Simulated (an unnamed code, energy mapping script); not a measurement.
# CrI2 monolayer: J from the energies of magnetic orders (strain in the xy plane -4 %), part 3 of 3

Aim: the exchange couplings of CrI2 monolayer from the energies of a few collinear orders, and the ordering temperature that they give.

LDA with U = 2.45 eV on Cr d, ortho-atomic projectors; plane waves, U on orthogonalised atomic orbitals unless named otherwise, collinear spin, no spin–orbit coupling.

So far. Step 10 (Order 8: uncompensated ++−, cell D of 9 atoms): The run ends ferrimagnetic, 6.50 meV a magnetic atom below the parallel order of its cell. Step 11 (Run 9 (parallel; cell E, 9 atoms)): The run ends ferromagnetic. For each magnetic atom its energy differs from the parallel run of the first cell by 0.00 meV, an error that one common reference would have brought in.

## 12. Uncompensated ++− start in cell E (9 atoms)

This order reverses 1.33 of the 2 neighbours at 3.79 Å, 2.67 of the 4 neighbours at 4.23 Å and 0 of the 4 neighbours at 6.83 Å, counted for an average magnetic atom.

Input file input.yaml:

```yaml
crystal:
  lattice:
    - [0.8294563939, 6.7741575706, 0.0]
    - [-5.0954829782, 10.1612362723, 0.0]
    - [0.0, 0.0, 18.26583]
  atoms:
    - { symbol: Cr, position: [0.0, 0.0, 0.5], spin: 3.0 }
    - { symbol: Cr, position: [0.0, 0.333333333, 0.5], spin: 3.0 }
    - { symbol: Cr, position: [0.0, 0.666666667, 0.5], spin: -3.0 }
    - { symbol: I, position: [0.250276, 0.041528667, 0.410603] }
    - { symbol: I, position: [0.250276, 0.374862, 0.410603] }
    - { symbol: I, position: [0.250276, 0.708195333, 0.410603] }
    - { symbol: I, position: [0.749724, 0.625138, 0.589397] }
    - { symbol: I, position: [0.749724, 0.958471333, 0.589397] }
    - { symbol: I, position: [0.749724, 0.291804667, 0.589397] }
magnetization:
  spin_polarized: true
kpoints:
  mp_grid: { grid: [8, 4, 1] }
hamiltonian:
  xc: lda
  hubbard:
    sites:
      - { species: Cr, l: d, u_eff: 2.45 }
      - { site: 0, l: d, u_eff: 2.45, starting_ns: [{ spin: up, occupation_matrix: cr1_major }, { spin: down, occupation_matrix: cr1_minor }] }
      - { site: 1, l: d, u_eff: 2.45, starting_ns: [{ spin: up, occupation_matrix: cr1_major }, { spin: down, occupation_matrix: cr1_minor }] }
      - { site: 2, l: d, u_eff: 2.45, starting_ns: [{ spin: up, occupation_matrix: cr1_minor }, { spin: down, occupation_matrix: cr1_major }] }
    projectors: ortho-atomic
    occupation_matrices:
      cr1_major:
        matrix:
          - [0.993, -0.002, -0.001, 0.0, 0.001]
          - [-0.002, 0.907, 0.161, -0.08, 0.066]
          - [-0.001, 0.161, 0.667, 0.167, -0.122]
          - [0.0, -0.08, 0.167, 0.909, 0.06]
          - [0.001, 0.066, -0.122, 0.06, 0.945]
      cr1_minor:
        matrix:
          - [0.044, 0.008, 0.004, 0.002, 0.002]
          - [0.008, 0.084, -0.044, 0.02, -0.031]
          - [0.004, -0.044, 0.149, -0.058, 0.036]
          - [0.002, 0.02, -0.058, 0.074, -0.011]
          - [0.002, -0.031, 0.036, -0.011, 0.068]
scf:
  occupations: { method: fermi_dirac, width: 0.03 }
output:
  eigenvalues: true
```

The run is started by

```bash
$ dft run input.yaml --threads 4 --pin off --max-ram 8192MiB --backend cpu --events-out ev --progress --plain --runs-dir out
```

Numbers of over 12 decimals in the logs are rounded to 6 here.

What it wrote:

```text
[...]
Crystal: 9 atoms, lattice volume = 784.443 Å³
Basis set: ecut = 420 eV, 15331 PW (Γ)
Bands: 92, of which v1, the nominal top of the filled ones, is band 72 counted from 1 (71 counted from 0)
Symmetry: 2 space group operations
k-points: 18 of 32
[...]
Starting moments: Σ|m| = 9 μB on 3 of 9 sites
[...]
k-point 1 ↑: bands = [... 68 lower, -2.3225, -2.0122, -1.9274, -1.6562, -1.2538, -1.1763, 0.2648, 0.5807, ... 16 higher]
  k-point 2 ↑: bands = [... 68 lower, -2.3101, -2.0833, -2.0422, -1.8344, -1.2196, -1.0650, 0.2170, 0.4968, ... 16 higher]
  k-point 17 ↓: bands = [... 68 lower, -1.9110, -1.2550, 0.3494, 2.0396, 2.1398, 2.3564, 2.3678, 2.5238, ... 16 higher]
Occupation matrices written to <dir>
[key lines of the parts left out:]
SCF converged after 13 iterations
Magnetization: 4.0000 μB (74.0000 up, 70.0000 down)
Free energy (F): -54101.947673 eV
Fermi energy:    -0.401259 eV
```

It took 79 s on 4 threads of Arm Neoverse V2, shared host; peak memory 3.2 GiB; 5.1 min of CPU time.

The run ends ferrimagnetic, 13.58 meV a magnetic atom below the parallel order of its cell.

## 13. Mapping onto a Heisenberg model

Each energy difference is a sum of couplings weighted by the pairs that the order reverses. A few near shells are fitted to the differences by least squares. Energies are those extrapolated to zero occupation width, not the free energies F.

The orders side by side; each is measured from the parallel order in the same cell and on the same mesh:

```
                      order  atoms  energy (meV a magnetic atom)  moments (μB)  moments kept as typed  opposed neighbours at 3.79, 4.23, 6.83 Å
         parallel in cell A      6                          0.00          3.64                    yes                                   0, 0, 0
   compensated +− in cell A      6                        -11.37          3.61                    yes                                   2, 2, 2
         parallel in cell B      6                          0.00          3.64                    yes                                   0, 0, 0
   compensated +− in cell B      6                        -11.43          3.62                    yes                                   0, 4, 4
         parallel in cell C      9                          0.00          3.64                    yes                                   0, 0, 0
uncompensated ++− in cell C      9                        -10.06  3.62 to 3.63                    yes                          1.33, 1.33, 2.67
         parallel in cell D      9                          0.00          3.64                    yes                                   0, 0, 0
uncompensated ++− in cell D      9                         -6.50  3.62 to 3.63                    yes                             0, 2.67, 2.67
         parallel in cell E      9                          0.00          3.64                    yes                                   0, 0, 0
uncompensated ++− in cell E      9                        -13.58  3.61 to 3.62                    yes                             1.33, 2.67, 0
```

Couplings from the energies, with E = −Σ J e·e over ordered pairs:

```
 pair  distance (Å)  neighbours  J (meV)
Cr–Cr          3.79           2    -1.86
Cr–Cr          4.23           4    -1.47
Cr–Cr          6.83           4   0.0787
```

Limits of this fit: it misses the energies by up to 1.6 meV, so no temperature is drawn.

## 14. Against the first cell

The first set of orders, under LDA+U (2.45 eV), strain in the xy plane +0 %, took 36 min of CPU time summed over its finished orders (seed run apart), these 31 min.

```
                                  quantity  this set  first set
J at 3.79 Å (3.95 Å in the first set), meV     -1.86      0.493
J at 4.23 Å (4.40 Å in the first set), meV     -1.47     -0.692
J at 6.83 Å (7.11 Å in the first set), meV    0.0787     0.0507
```

The coupling that led in the first set goes from -0.692 to -1.47 meV.

## 15. Outcome

| Quantity | Value |
| --- | --- |
| lowest order tried | uncompensated ++− in cell E |
| largest fitted value, Cr–Cr at 3.79 Å | -1.86 meV |

In words: Of the orders tried, CrI2 monolayer (strain in the xy plane -4 %) prefers the order “uncompensated ++− in cell E” under LDA+U (2.45 eV), with 1.33 of 2 neighbours at 3.79 Å, 2.67 of 4 neighbours at 4.23 Å and 0 of 4 neighbours at 6.83 Å opposed. The largest fitted coupling is the Cr–Cr pair at 3.79 Å, antiferromagnetic at -1.9 meV, across a ligand at about 90°. The orders also reverse pairs at 7.58 Å, which are not fitted, so the fitted values hold their part too. With 5 differences for 3 couplings the fit misses by 1.6 meV at most, which is not small: farther shells, terms beyond the Heisenberg form or the mesh can cause that. In the fitted orders moments change by up to 0.70 % against the parallel run of the same cell, so their size stays put. The program narrowed the symmetry for the carried occupation matrices. Where that marks an ordered orbital filling, bonds of one length need not share one coupling; each fitted J is a mean over the bonds that the orders reverse.

[Logs and program files are shortened in this print: banners, set-up blocks, solver, clock and traceback lines can be left out without a mark of their own.]

[Logs are printed without paths, hosts, clocks, repeated set-up lines and the standing remarks that a program may print on its own settings, such as how far it seeks lower states.]

[Hosts, paths, dates, database ids (printed as entryN), source tags and the programs' standing remarks are cut or masked in the printed files.]

[Where a cell is said to come from a database of computed structures, the database is the Materials Project.]
